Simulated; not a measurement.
## Screening in ZnIn2S4 (Fd-3m)

Wanted: ε∞ of ZnIn2S4 (Fd-3m) from perturbation theory, a sum over states and the RPA step of G0W0, with cost.

Method: linear response on LDA, plane waves, PAW.

In doubt: the program warns that the response may not be converged on this k-mesh (step 2), which bears on dielectric and field responses.

### 1. The structure

Symmetry: Fd-3m, No. 227, cubic system. The conventional cell has a = 10.590 Å, b = 10.590 Å, c = 10.590 Å, α = 90.00°, β = 90.00°, γ = 90.00°. Nearest to Zn lie 4 S at 2.37 Å. Nearest to In lie 6 S at 2.61 Å. S has 1 Zn at 2.37 Å and 3 In at 2.61 Å nearest. Farther neighbours and most contacts between anions are not listed.

Geometry: measured cell, ions relaxed with LDA. The runs that relaxed it are not among those shown. The default PAW set here is soft_2. Its files were made with PBE.

### 2. Response to a homogeneous field

The response to a uniform field gives ε∞, a yardstick for the screening that GW builds on its mesh.

This step: dielectric response by perturbation theory, LDA, plane waves, PAW.

Contents of input.yaml:

```yaml
crystal:
  lattice:
    - [0.0, 5.295, 5.295]
    - [5.295, 0.0, 5.295]
    - [5.295, 5.295, 0.0]
  atoms:
    - { symbol: Zn, position: [0.5, 0.5, 0.5] }
    - { symbol: Zn, position: [0.75, 0.75, 0.75] }
    - { symbol: In, position: [0.125, 0.125, 0.125] }
    - { symbol: In, position: [0.625, 0.125, 0.125] }
    - { symbol: In, position: [0.125, 0.125, 0.625] }
    - { symbol: In, position: [0.125, 0.625, 0.125] }
    - { symbol: S, position: [0.3710358026, 0.3710358026, 0.3710358026] }
    - { symbol: S, position: [0.3631074077, 0.8789641974, 0.8789641974] }
    - { symbol: S, position: [0.3710358026, 0.3710358026, 0.8868925923] }
    - { symbol: S, position: [0.8789641974, 0.3631074077, 0.8789641974] }
    - { symbol: S, position: [0.8868925923, 0.3710358026, 0.3710358026] }
    - { symbol: S, position: [0.8789641974, 0.8789641974, 0.8789641974] }
    - { symbol: S, position: [0.3710358026, 0.8868925923, 0.3710358026] }
    - { symbol: S, position: [0.8789641974, 0.8789641974, 0.3631074077] }
kpoints:
  mp_grid: { grid: [4, 4, 4] }
hamiltonian:
  xc: lda
scf:
  occupations: { method: fixed }
dielectric: {}
```

Command:

```sh
$ dft run input.yaml --threads 3 --pin off --max-ram 92160MiB --backend cuda --events-out ev --progress --plain --runs-dir out --devices 1 --max-vram 13GiB
```

Numbers of over 12 decimals in the logs are rounded to 6 here.

The program printed:

```text
GPUs: using 1 of 1 available (devices: 1).
Engine: dft, x86_64-unknown-linux-gnu
Pseudopotentials: kind: paw
Pseudopotential: Zn, paw, valence charge 12, recommended cutoff 420 eV (normal), Zn.paw
Pseudopotential: In, paw, valence charge 13, recommended cutoff 420 eV (normal), In.paw
Pseudopotential: S, paw, valence charge 6, recommended cutoff 420 eV (normal), S.paw
Functional definition: SPW92
  exchange = slater_x
  correlation = pw_c
device memory: the entry about to start is reckoned to put 4.9 GiB on a device that reports 53.8 GiB free (of which the cap on the GPU budget leaves the run 13.0 GiB)
GPU FFT provider: cuFFT
GPU libraries: cuBLAS 13.8.2, cuFFT 12.4.0, cuSOLVER 12.3.4
Crystal: 14 atoms, lattice volume = 296.912 Å³
Basis set: ecut = 420 eV, 5817 PW (Γ), exchange–correlation on 120×120×120 points (8 copies of the dense FFT grid, shifted against one another)
Bands: 76, of which v1, the nominal top of the filled ones, is band 62 counted from 1 (61 counted from 0)
Symmetry: 48 space group operations
k-points: 13 of 64 (irreducible under 8 space group operations, time reversal used)
Non-local potential: Zn, projectors of the file, l = 0: 2, l = 1: 2, l = 2: 3, l = 3: 1
Non-local potential: In, projectors of the file, l = 0: 2, l = 1: 2, l = 2: 2, l = 3: 2
Non-local potential: S, projectors of the file, l = 0: 2, l = 1: 2, l = 2: 2
PAW form: soft (Blöchl's): semilocal exchange-correlation on the pseudo side does not see the compensation charge
PAW frozen core: Zn, regenerated for the run's functional, and the local potential with it (the file was generated under x = pbe(κ = 0.804, μ = 0.219515), c = pbe(β = 0.066725))
PAW frozen core: In, regenerated for the run's functional, and the local potential with it (the file was generated under x = pbe(κ = 0.804, μ = 0.219515), c = pbe(β = 0.066725))
PAW frozen core: S, regenerated for the run's functional, and the local potential with it (the file was generated under x = pbe(κ = 0.804, μ = 0.219515), c = pbe(β = 0.066725))
PAW one-centre angular grid: Zn, 590 points (default); XC on 64 Gauss nodes
PAW one-centre angular grid: In, 590 points (default); XC on 64 Gauss nodes
PAW one-centre angular grid: S, 110 points (default); XC on 64 Gauss nodes
Initial density: superposition of atomic densities (neutral atoms: chi_scale 0, normalization atom), corrected by the library's trained network
Initial wavefunctions: pseudopotential atomic-orbital guess
GPU buffer pool allocated for 216000 grid points (all kernels)
GPU transforms: local potential and band sums: pruned to the plane-wave sphere, on 54×54×54
Functional: x = slater, c = lda
SCF iter   1: F=—  HF=-35286.513642 eV  |F-HF|=—  |Δ(HF+E_count)|=         —  Δρ=8.25e-3  dr2=1.74e-1  ethr=1.77e-3  ⟨swp⟩=5.0  Hψ=3222  notcnv=0  defer=138
preconditioner: auto → Resta (q_TF=auto, 2.359 Å⁻¹)  ε∞=4.7  [insulator: Δε(μ)=1.035 eV  Ē_g=12.497 eV  n_scr=58 (ndim 8)  ℏωp=24.0 eV  f_vac=0.022  ε∞_Penn≈4.7]
SCF iter   2: F=—  HF=-35286.466810 eV  |F-HF|=—  |Δ(HF+E_count)|=   4.68e-2  Δρ=3.72e-3  dr2=3.54e-2  ethr=1.41e-4  ⟨swp⟩=3.0  Hψ=1982  notcnv=0  defer=150
SCF iter   3: F=—  HF=-35286.456793 eV  |F-HF|=—  |Δ(HF+E_count)|=   1.00e-2  Δρ=1.28e-3  dr2=2.72e-3  ethr=2.85e-5  ⟨swp⟩=3.0  Hψ=1709  notcnv=0  defer=150
SCF iter   4: F=—  HF=-35286.455885 eV  |F-HF|=—  |Δ(HF+E_count)|=   9.08e-4  Δρ=4.63e-4  dr2=4.65e-4  ethr=2.19e-6  ⟨swp⟩=2.0  Hψ=1345  notcnv=0  defer=150
SCF iter   5: F=—  HF=-35286.455474 eV  |F-HF|=—  |Δ(HF+E_count)|=   4.10e-4  Δρ=1.28e-4  dr2=4.92e-5  ethr=3.75e-7  ⟨swp⟩=2.0  Hψ=1305  notcnv=0  defer=119
SCF iter   6: F=—  HF=-35286.455470 eV  |F-HF|=—  |Δ(HF+E_count)|=   4.22e-6  Δρ=2.85e-5  dr2=2.36e-6  ethr=3.97e-8  ⟨swp⟩=2.0  Hψ=1228  notcnv=0  defer=117
SCF iter   7: F=—  HF=-35286.455830 eV  |F-HF|=—  |Δ(HF+E_count)|=   3.60e-4  Δρ=4.82e-6  dr2=1.29e-7  ethr=1.90e-9  ⟨swp⟩=2.8  Hψ=1774  notcnv=0  defer=117
SCF iter   8: F=—  HF=-35286.455830 eV  |F-HF|=—  |Δ(HF+E_count)|=   3.21e-8  Δρ=1.60e-6  dr2=9.05e-9  ethr=1.04e-10  ⟨swp⟩=2.0  Hψ=1545  notcnv=0  defer=117
SCF iter   9: F=—  HF=-35286.455830 eV  |F-HF|=—  |Δ(HF+E_count)|=  9.39e-10  Δρ=4.24e-7  dr2=7.31e-10  ethr=7.30e-12  ⟨swp⟩=2.0  Hψ=1677  notcnv=0  defer=117
SCF iter  10: F=-35286.455830 eV  HF=-35286.455830 eV  |F-HF|=0.00e0  |Δ(HF+E_count)|=  1.75e-10  Δρ=9.57e-8  dr2=3.28e-11  ethr=1.00e-12  ⟨swp⟩=12.5  Hψ=4594  notcnv=0
SCF 1 converged in 10 iterations: F = -35286.455830 eV  dr2 = 3.28e-11
  greatest PAW one-centre occupation: 0.987 electrons in one spin orbital (limit 2), on the In atom at site 3 (counted from 0), in its partial waves of l = 2
the response reads at least the filled bands of the reference SCF and the lowest empty band at each k-point, and that SCF's band table does not vouch for those bands. The notice of the band table in this run's record says why
device memory: the entry about to start is reckoned to put 1.4 GiB on a device that reports 62.9 GiB free (of which the cap on the GPU budget leaves the run 12.9 GiB)
NSCF: frozen V_eff on 1 k-points
device memory: the entry about to start is reckoned to put 0.1 GiB (of the 0.2 GiB reckoned in all, the device holds 0.1 GiB already) on a device that reports 63.4 GiB free (of which the cap on the GPU budget leaves the run 12.9 GiB)
device memory: the entry about to start is reckoned to put 3.7 GiB (of the 3.8 GiB reckoned in all, the device holds 0.1 GiB already) on a device that reports 63.4 GiB free (of which the cap on the GPU budget leaves the run 12.9 GiB)
DFPT response loops at Γ: preconditioner auto → Resta (q_TF=auto, 2.359 Å⁻¹)  ε∞=7.3 (no band partly filled); β = 1.00, the filter's whole step (`scf.mixing.beta` (0.50) is not read by the response loops at its default; to damp them type it under 1.00, their step now; it binds the ground state too); Broyden in place of MSR1
── the response to a field inside a basis, on 8×8×8 k-points: an SCF that follows is theirs, and a resumed run solves both again ──
device memory: the entry about to start is reckoned to put 1.3 GiB on a device that reports 72.8 GiB free (of which the cap on the GPU budget leaves the run 12.9 GiB)
GPU FFT provider: cuFFT
GPU libraries: cuBLAS 13.8.2, cuFFT 12.4.0, cuSOLVER 12.3.4
Bands: 63, of which v1, the nominal top of the filled ones, is band 62 counted from 1 (61 counted from 0)
k-points: 60 of 512 (irreducible under 12 space group operations)
Initial density: handed on by an earlier stage of this run
Initial wavefunctions: pseudopotential atomic-orbital guess (no wavefunctions were taken with the density)
GPU buffer pool allocated for 216000 grid points (all kernels)
GPU transforms: band sums: pruned to the plane-wave sphere, on 54×54×54
Eigensolver: Dense (60 Hₖ)
SCF iter   1: F=—  HF=-35286.246346 eV  |F-HF|=—  |Δ(HF+E_count)|=         —  Δρ=4.96e-4  dr2=2.44e-4  ethr=1.00e-1
preconditioner: auto → Resta (q_TF=auto, 2.359 Å⁻¹)  ε∞=6.3  [insulator: Δε(μ)=1.236 eV  Ē_g=10.425 eV  n_scr=58 (ndim 8)  ℏωp=24.0 eV  f_vac=0.019  ε∞_Penn≈6.3]
SCF iter   2: F=—  HF=-35286.246209 eV  |F-HF|=—  |Δ(HF+E_count)|=   1.37e-4  Δρ=3.20e-4  dr2=1.37e-4  ethr=1.96e-7
SCF iter   3: F=—  HF=-35286.246202 eV  |F-HF|=—  |Δ(HF+E_count)|=   7.50e-6  Δρ=1.29e-4  dr2=2.14e-5  ethr=1.11e-7
SCF iter   4: F=—  HF=-35286.246198 eV  |F-HF|=—  |Δ(HF+E_count)|=   3.99e-6  Δρ=1.91e-5  dr2=1.49e-6  ethr=1.73e-8
SCF iter   5: F=—  HF=-35286.246198 eV  |F-HF|=—  |Δ(HF+E_count)|=   1.59e-7  Δρ=7.40e-6  dr2=1.51e-7  ethr=1.20e-9
SCF iter   6: F=-35286.246198 eV  HF=-35286.246198 eV  |F-HF|=6.84e-10  |Δ(HF+E_count)|=   3.69e-9  Δρ=1.12e-6  dr2=4.48e-9  ethr=1.22e-10
SCF 1 converged in 6 iterations: F = -35286.246198 eV  dr2 = 4.48e-9
  greatest PAW one-centre occupation: 0.986 electrons in one spin orbital (limit 2), on the In atom at site 2 (counted from 0), in its partial waves of l = 2
device memory: the entry about to start is reckoned to put 0.1 GiB (of the 0.6 GiB reckoned in all, the device holds 0.5 GiB already) on a device that reports 60.3 GiB free (of which the cap on the GPU budget leaves the run 12.4 GiB)
device memory: the entry about to start is reckoned to put 7.3 GiB (of the 7.4 GiB reckoned in all, the device holds 0.1 GiB already) on a device that reports 59.1 GiB free (of which the cap on the GPU budget leaves the run 12.4 GiB)
DFPT response loops at Γ: preconditioner auto → Resta (q_TF=auto, 2.359 Å⁻¹)  ε∞=7.0 (no band partly filled); β = 1.00, the filter's whole step (`scf.mixing.beta` (0.50) is not read by the response loops at its default; to damp them type it under 1.00, their step now; it binds the ground state too); Broyden in place of MSR1
WARN: field response: inside a basis, on 8×8×8 points, no mesh in reach settles it: take ε∞, Z* and everything formed from them with what they may err, as stated (eps_inf_uncertainty, zstar_uncertainty_e), and compare with field_mesh: kpoints on a denser kpoints.mp_grid
SCF converged after 10 iterations
Free energy (F): -35286.455830 eV
Harris-Foulkes:  -35286.455830 eV  (|F-HF|=0.00e0)
Internal energy: -35286.455830 eV  (E = F + TS)
E sigma→0 (E₀):  -35286.455830 eV
Fermi energy:    6.457245 eV
--- Per-component energies (eV) ---
  E_band       = -172.243628
  E_kinetic    = 2100.254552
  E_local      = -9929.918378  (includes V_loc(G=0)·N_el)
  E_nonlocal   = 2959.163857
  E_hartree    = 3991.822992
  E_xc         = -1891.007909
  E_vxc        = -1208.994995  (∫ρ·V_xc dr)
  E_paw        = -24139.641305  (= ΣΔE_a)
  E_vpaw       = -2076.394145  (= ΣTr[D̂ρ^β])
  E_aug_tail   = -0.000598  (compensation charges beyond the density's cutoff)
  E_ewald      = -8382.607051
  E_core_change = 5.478008  (= ΣΔE_core)
  E_smearing   = -0.000000  (= −TS)
  E_closure    = -0.000000  (closes the sum)
  Σ components = -35286.455830   (vs F -35286.455830, Δ=0.00e0)
--- Band table (eV; the first three rows and the last of 13) ---
  k-point 0: bands = [... 58 lower, 6.3387, 6.3511, 6.3511, 6.3511, 7.5690, 7.9866, 7.9866, 7.9866, ... 10 higher]
  k-point 1: bands = [... 58 lower, 6.0283, 6.1598, 6.3954, 6.3954, 8.3457, 8.5489, 8.5489, 8.8079, ... 10 higher]
  k-point 2: bands = [... 58 lower, 5.9792, 5.9792, 6.4213, 6.4213, 8.8346, 9.2396, 9.2396, 9.5654, ... 10 higher]
  k-point 12: bands = [... 58 lower, 5.6012, 5.6012, 6.1788, 6.1788, 9.7391, 9.7391, 9.9122, 9.9122, ... 10 higher]
--- Dielectric response (ions clamped): 3 representative field directions + reference, inside a basis on a mesh of 512 k-points (Σ response iterations 15) ---
  ε∞ (high-frequency dielectric tensor):
        7.756946    -0.000000     0.000000
       -0.000000     7.756946     0.000000
        0.000000     0.000000     7.756946
  Born effective charges Z* (e; rows j = field, columns β = displacement):
    site 0:
         2.44797   -0.00000   -0.00000
         0.00000    2.44797   -0.00000
        -0.00000   -0.00000    2.44797
    site 1:
         2.44797   -0.00000   -0.00000
        -0.00000    2.44797   -0.00000
        -0.00000   -0.00000    2.44797
    site 2:
         3.43196    0.33011    0.33011
         0.33011    3.43196    0.33011
         0.33011    0.33011    3.43196
    site 3:
         3.43196   -0.33011   -0.33011
        -0.33011    3.43196    0.33011
        -0.33011    0.33011    3.43196
    site 4:
         3.43196    0.33011   -0.33011
         0.33011    3.43196   -0.33011
        -0.33011   -0.33011    3.43196
    site 5:
         3.43196   -0.33011    0.33011
        -0.33011    3.43196   -0.33011
         0.33011   -0.33011    3.43196
    site 6:
        -2.32797   -0.34075   -0.34075
        -0.34075   -2.32797   -0.34075
        -0.34075   -0.34075   -2.32797
    site 7:
        -2.32797    0.34075    0.34075
         0.34075   -2.32797   -0.34075
         0.34075   -0.34075   -2.32797
    site 8:
        -2.32797   -0.34075    0.34075
        -0.34075   -2.32797    0.34075
         0.34075    0.34075   -2.32797
    site 9:
        -2.32797    0.34075   -0.34075
         0.34075   -2.32797    0.34075
        -0.34075    0.34075   -2.32797
    site 10:
        -2.32797    0.34075    0.34075
         0.34075   -2.32797   -0.34075
         0.34075   -0.34075   -2.32797
    site 11:
        -2.32797   -0.34075   -0.34075
        -0.34075   -2.32797   -0.34075
        -0.34075   -0.34075   -2.32797
    site 12:
        -2.32797    0.34075   -0.34075
         0.34075   -2.32797    0.34075
        -0.34075    0.34075   -2.32797
    site 13:
        -2.32797   -0.34075    0.34075
        -0.34075   -2.32797    0.34075
         0.34075    0.34075   -2.32797
  Z* charge neutrality: 7.117e-2 e pre-enforcement
  solved inside a basis spanned on kpoints, on 8×8×8 k-points, which do not settle them: ε∞ is read to err by 6.1e-2, Z* by 8.5e-2 e (field_mesh: kpoints solves on kpoints); Z* is corrected for what the basis lacks
```

Run time: 63 s. Hardware: 1 × NVIDIA H100 80GB HBM3 (shared by 6 runs) with 3 threads of AMD EPYC 7R13 (Zen 3), shared host; peak memory 5.5 GiB.

Reading the cycles: dr2 is the Hartree energy of the density residual (eV), the measure of convergence; HF is the Harris–Foulkes estimate of the energy, which meets the free energy F at convergence.

This step gave:

```
stated error of ε∞ : 0.061
```

One over ε∞ averages 0.13, well under the quarter of exact exchange in PBE0, which by this rule of thumb may open the gap too far.

High-frequency dielectric tensor:

```
7.76 0.00 0.00
0.00 7.76 0.00
0.00 0.00 7.76
```

Born effective charge (e), principal values of the symmetric part by kind of site:

| atom | atoms with these values | low | middle | high | mean |
| --- | --- | --- | --- | --- | --- |
| Zn1 | 2 | 2.45 | 2.45 | 2.45 | 2.45 |
| In3 | 4 | 3.10 | 3.10 | 4.09 | 3.43 |
| S7 | 8 | -3.01 | -1.99 | -1.99 | -2.33 |

In full for S7:

```
-2.33 -0.34 -0.34
-0.34 -2.33 -0.34
-0.34 -0.34 -2.33
```

### 3. Independent-particle spectrum

The independent-particle spectrum shows where the oscillator strength lies, before excitons and local fields.

This step: independent-particle optics on LDA, plane waves, PAW.

input.yaml, as its differences from that of step 2:

```diff
@@ -26,2 +26,4 @@
   occupations: { method: fixed }
-dielectric: {}
+  n_extra_bands: 203
+output:
+  optics: { e_range: [0, 25], de: 0.1, sigma: 0.2 }
```

The program printed:

```text
[...]
GPUs: using 1 of 1 available (devices: 1).
[...]
GPU FFT provider: cuFFT
GPU libraries: cuBLAS 13.8.2, cuFFT 12.4.0, cuSOLVER 12.3.4
Crystal: 14 atoms, lattice volume = 296.912 Å³
Basis set: ecut = 420 eV, 5817 PW (Γ)
Bands: 265, of which v1, the nominal top of the filled ones, is band 62 counted from 1 (61 counted from 0)
Symmetry: 48 space group operations
[...]
k-points: 8 of 64
[...]
GPU buffer pool allocated for 157464 grid points (all kernels)
[...]
SCF iter   1: F=—  HF=-35286.518852 eV  |F-HF|=—  |Δ(HF+E_count)|=         —  Δρ=8.16e-3  dr2=1.71e-1  ethr=1.77e-3  ⟨swp⟩=4.4  Hψ=7495  notcnv=0  defer=1583
[...]
SCF iter  11: F=-35286.455822 eV  HF=-35286.455822 eV  |F-HF|=7.28e-12  |Δ(HF+E_count)|=  7.28e-12  Δρ=1.88e-8  dr2=7.66e-13  ethr=1.00e-12  ⟨swp⟩=13.5  Hψ=18283  notcnv=0
SCF 1 converged in 11 iterations: F = -35286.455822 eV  dr2 = 7.66e-13
[...]
Optics k sum: 0 of 8 k-points
Optics k sum: 1 of 8 k-points
[...]
Optics k sum: 8 of 8 k-points
[...]
SCF converged after 11 iterations
Free energy (F): -35286.455822 eV
[...]
Internal energy: -35286.455822 eV  (E = F + TS)
E sigma→0 (E₀):  -35286.455822 eV
Fermi energy:    6.457245 eV
[...]
--- Band table (eV; the first three rows and the last of 8) ---
  k-point 0: bands = [... 58 lower, 6.3387, 6.3511, 6.3511, 6.3511, 7.5690, 7.9866, 7.9866, 7.9866, ... 199 higher]
  k-point 1: bands = [... 58 lower, 6.0283, 6.1598, 6.3954, 6.3954, 8.3457, 8.5489, 8.5489, 8.8079, ... 199 higher]
  k-point 2: bands = [... 58 lower, 5.9792, 5.9792, 6.4213, 6.4213, 8.8346, 9.2396, 9.2396, 9.5654, ... 199 higher]
  k-point 7: bands = [... 58 lower, 5.6012, 5.6012, 6.1788, 6.1788, 9.7391, 9.7391, 9.9122, 9.9122, ... 199 higher]
```

The job ended after 39 s (1 × NVIDIA H100 80GB HBM3 (shared by 6 runs) with 3 threads; peak memory 2.5 GiB).

This step gave:

```
ε∞ without local fields (xx, yy, zz)                                   : 8.390, 8.390, 8.390
electrons in the f-sum (xx, yy, zz)                                    : 92.63, 92.63, 92.63
bands in the explicit sum (the static value is completed to all bands) : 265
```

The sum gives ε∞ = 8.39 without local fields.

Independent particles, no local fields, Gaussian width 0.2 eV. ε₂, xx=yy=zz against photon energy; read off at these points:

photon energy (eV), ε₂, xx=yy=zz and a bar:
```
     1.00        0.0 
     1.50        0.4 #
     2.00        1.3 ###
     2.50        2.0 ####
     3.00        3.1 ######
     3.50        6.0 ############
     4.00       10.6 #####################
     4.40       15.1 ##############################
     4.50       14.2 ############################
     5.00       10.4 #####################
     5.50       10.8 ######################
     6.00        9.9 ####################
     6.50        9.3 ##################
     7.00        7.3 ###############
     7.50        5.8 ###########
     8.00        5.5 ###########
     8.50        5.1 ##########
     9.00        3.9 ########
     9.50        3.1 ######
    10.00        2.3 #####
    10.50        2.0 ####
    11.00        1.7 ###
    11.50        1.3 ###
    12.00        1.1 ##
    12.50        1.0 ##
    13.00        0.8 ##
    13.50        0.8 ##
    14.00        0.8 ##
    14.50        0.6 #
    15.00        0.5 #
    15.50        0.4 #
    16.00        0.4 #
    16.50        0.4 #
    17.00        0.4 #
    17.50        0.3 #
    18.00        0.4 #
    18.50        0.4 #
    19.00        0.4 #
    19.50        0.5 #
    20.00        0.4 #
    20.50        0.4 #
    21.00        0.4 #
    21.50        0.3 #
    22.00        0.3 #
    22.50        0.2 
    23.00        0.2 
    23.50        0.2 
    24.00        0.2 
    24.50        0.2 
    25.00        0.2
```

(Part 1 of 2 ends here.)

[Paths, hosts, dates, memory and timing lines, banners, echoed tables and standing remarks are left out of the program output.]

[Logs are printed without paths, hosts, clocks, repeated set-up lines and the standing remarks that a program may print on its own settings, such as how far it seeks lower states.]

[Runs of the session that timed out or met a known fault of the program may be left out.]

[Cells called generated may have been cut or substituted from an entry of the Crystallography Open Database or the Materials Project.]

[Hosts, paths, dates, database ids (printed as entryN), source tags and the programs' standing remarks are cut or masked in the printed files.]
